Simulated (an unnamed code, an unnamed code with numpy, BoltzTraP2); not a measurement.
# Strain and the band edges of RbHoS2, part 2 of 2

What does a small strain do to the gap and valleys of RbHoS2? The cell was relaxed beforehand at this level; its volume lies 6.4 % under that of the starting entry.

unnamed code; DFT LDA+U, scalar-relativistic, plane waves, PAW.

So far. Step 5 (Strained cell: uniform, -0.5 %): The pressure is 0.83 GPa.

In doubt: a part-filled 4f shell, where there is one, can sit in one of many states (steps 8, 9), so energies may not be the lowest and differences between runs may mislead.

**8. Strained cell: along z, +0.5 % (continued)**

From the run's Fermi level; bands 1 to 42 are filled; both spin channels merged, filled and empty levels each in order. Levels at the listed points:

```csv
k1,k2,k3,band 40 (eV),band 41 (eV),band 42 (eV),band 43 (eV),band 44 (eV),band 45 (eV)
0,0.5,0.5,-1.671,-1.645,-1.623,0.9073,0.9916,1.012
0.5,0,0.5,-1.671,-1.645,-1.623,0.9073,0.9916,1.012
0.5,0.5,0,-1.671,-1.645,-1.623,0.9073,0.9916,1.012
0,0,0.5,-2.2,-1.798,-1.773,0.9806,1.008,1.033
0,0.5,0,-2.2,-1.798,-1.773,0.9806,1.008,1.033
0.5,0,0,-2.2,-1.798,-1.773,0.9806,1.008,1.033
0.5,0.5,0.5,-1.055,-1.033,-1.033,1.035,1.07,1.087
0,0,0,-0.9342,-0.9073,-0.9073,1.035,1.096,1.096
```

**9. Strained cell: along z, -0.5 %**

The opposite sign, so that central differences cancel the even orders.

The cell differs from the one that the last finished run ended in (a 7.814 → 7.743 Å, b 7.814 → 7.743 Å, c 7.814 → 7.743 Å, α 29.3 → 29.6°, β 29.3 → 29.6°, γ 29.3 → 29.6°).

input.yaml reads:

```yaml
crystal:
  lattice:
    - [1.9766644641, 1.1412279232, 7.3986343161]
    - [-1.9766644641, 1.1412279232, 7.3986343161]
    - [0.0, -2.282455358, 7.3986343907]
  atoms:
    - { symbol: Rb, position: [1.0, 0.0, 0.0] }
    - { symbol: Ho, position: [0.5, 0.5, 0.5], spin: 4.38 }
    - { symbol: S, position: [0.231439259, 0.231439259, 0.231439259] }
    - { symbol: S, position: [0.768560741, 0.768560741, 0.768560741] }
kpoints:
  mp_grid: { grid: [6, 6, 6] }
hamiltonian:
  xc: lda
  hubbard: { sites: [{ species: Ho, l: f, u_eff: 6.0 }] }
scf:
  occupations: { method: gaussian, width: 0.01 }
  n_extra_bands: 8
output:
  forces: true
  stress: true
  eigenvalues: true
  populations: true
  eigenstates:
    kpoints:
      - [0.0, 0.5, 0.5]
      - [0.5, 0.0, 0.5]
      - [0.5, 0.5, 0.0]
      - [0.0, 0.0, 0.5]
      - [0.0, 0.5, 0.0]
      - [0.5, 0.0, 0.0]
      - [0.5, 0.5, 0.5]
      - [0.0, 0.0, 0.0]
  write_potential: true
  volumetric_format: npy
magnetization:
  spin_polarized: true
relax:
  adjacent_minimum: "off"
  f_tol: 0.002
  max_steps: 30
```

Command:

```
$ dft run input.yaml --threads 2 --pin off --max-ram 5120MiB --backend cpu --events-out ev --progress --plain --runs-dir out
```

Numbers of over 12 decimals in the logs are rounded to 6 here.

Output:

```text
[...]
Crystal: 4 atoms, lattice volume = 100.140 Å³
Basis set: ecut = 420 eV, 1987 PW (Γ), FFT grids on a1−a2, a2, −a2+a3
Bands: 29, of which v1, the nominal top of the filled ones, is band 21 counted from 1 (20 counted from 0)
Symmetry: 12 space group operations
[...]
k-points: 32 of 216
[...]
- { symbol: Ho, position: [0.500000, 0.500000, 0.500000] }
    - { symbol: S, position: [0.231576, 0.231576, 0.231576] }
    - { symbol: S, position: [0.768424, 0.768424, 0.768424] }
--- Löwdin populations: 4 sites ---
  site symbol       q [e]    m [muB]
     0     Rb      8.2019     0.0004
     1     Ho     20.7524     3.9780
     2      S      6.4376    -0.0026
     3      S      6.4376    -0.0026
  spilling = 0.004058 (of n_electrons = 42.000000)
[key lines of the parts left out:]
SCF converged after 5 iterations
Magnetization: 4.0000 μB (23.0000 up, 19.0000 down)
Free energy (F): -16015.919941 eV
Fermi energy:    8.267750 eV
P = ⅓ Tr σ = 0.2808 GPa (2.808 kbar)
```

The job ended after 20 s (2 threads of Intel Xeon 6975P-C (Granite Rapids), shared host; peak memory 0.61 GiB).

From the run's Fermi level; bands 1 to 42 are filled; both spin channels merged, filled and empty levels each in order. Levels at the listed points:

```csv
k1,k2,k3,band 40 (eV),band 41 (eV),band 42 (eV),band 43 (eV),band 44 (eV),band 45 (eV)
0,0.5,0.5,-1.645,-1.639,-1.623,0.9052,1.015,1.038
0.5,0,0.5,-1.645,-1.639,-1.623,0.9052,1.015,1.038
0.5,0.5,0,-1.645,-1.639,-1.623,0.9052,1.015,1.038
0,0,0.5,-2.19,-1.81,-1.784,1.003,1.034,1.06
0,0.5,0,-2.19,-1.81,-1.784,1.003,1.034,1.06
0.5,0,0,-2.19,-1.81,-1.784,1.003,1.034,1.06
0.5,0.5,0.5,-1.063,-1.042,-1.042,1.061,1.097,1.114
0,0,0,-0.9315,-0.9052,-0.9052,1.061,1.123,1.123
```

**10. Deformation potentials**

Levels of different cells share no zero. Differences between bands need none; single edges are taken against no reference.

This step: DFT LDA+U, scalar-relativistic, plane waves, PAW (unnamed code with numpy post-processing).

Numbers from this step:

```yaml
modulus_for_uniform_scaling_voigt: 52.3 GPa
longitudinal_constants: 97.4, 97.4, 93.8 GPa, along x, y and z of the run's Cartesian frame, ions relaxed
bulk_modulus: 52.3 GPa
volume_deformation_potential_of_the_gap: 2.919 eV, dE_gap/dlnV
pressure_coefficient_of_the_gap: -55.8 meV/GPa
```

Central differences at +-0.005; hydro per unit volume strain; mean over a degenerate set; potential at the nuclei: smooth potential under a Gaussian of 0.2 Å, mean over atoms; neither reference gives absolute potentials; axial rows are left out, since a level close to the edge can cross it under strain. Deformation, by row:

```csv
strain,band,point,kx (Å⁻¹),ky (Å⁻¹),kz (Å⁻¹),"dE/d(strain), from the electrostatic potential at the nuclei (eV)",the same from the deepest semicore band (eV),lowest branch less the mean (eV),highest branch less the mean (eV)
hydro,conduction,F,0.795,0.459,-0.282,-,-,-,-
hydro,conduction,L,0,0.918,-0.141,-,-,-,-
hydro,conduction,T,0,0,-0.422,-,-,-,-
hydro,valence,Γ,0,0,0,-,-,0,0
```

One per cent more volume, by uniform scaling, moves the gap of 1.83 eV by +29 meV.

**11. Summary of results**

- modulus for uniform scaling (Voigt): 52.3 GPa
- longitudinal constants: 97.4, 97.4, 93.8 GPa, along x, y and z of the run's Cartesian frame, ions relaxed
- bulk modulus: 52.3 GPa
- volume deformation potential of the gap: 2.919 eV, dE_gap/dlnV
- pressure coefficient of the gap: -55.8 meV/GPa

What this shows: The gap changes by 2.92 eV per unit of uniform volume strain, and by -56 meV per GPa of hydrostatic pressure. Uniform shrinking of the cell narrows the gap. Differences between bands need no reference. Shifts of a single edge depend on the reference, and the one used here is not absolute. Spin–orbit coupling is left out, which can shift and split bands of the heavier elements. The cell carries a net moment that comes from the starting order; the ground state may order otherwise, with other bands. With a net moment the two band edges can belong to opposite spins, so this gap need not be an optical one.

[Launcher and loader lines and one remark on files are left out of these logs.]

[Logs are printed without paths, hosts, clocks, repeated set-up lines and the standing remarks that a program may print on its own settings, such as how far it seeks lower states.]

[Hosts, paths, dates, database ids (printed as entryN), source tags and the programs' standing remarks are cut or masked in the printed files.]
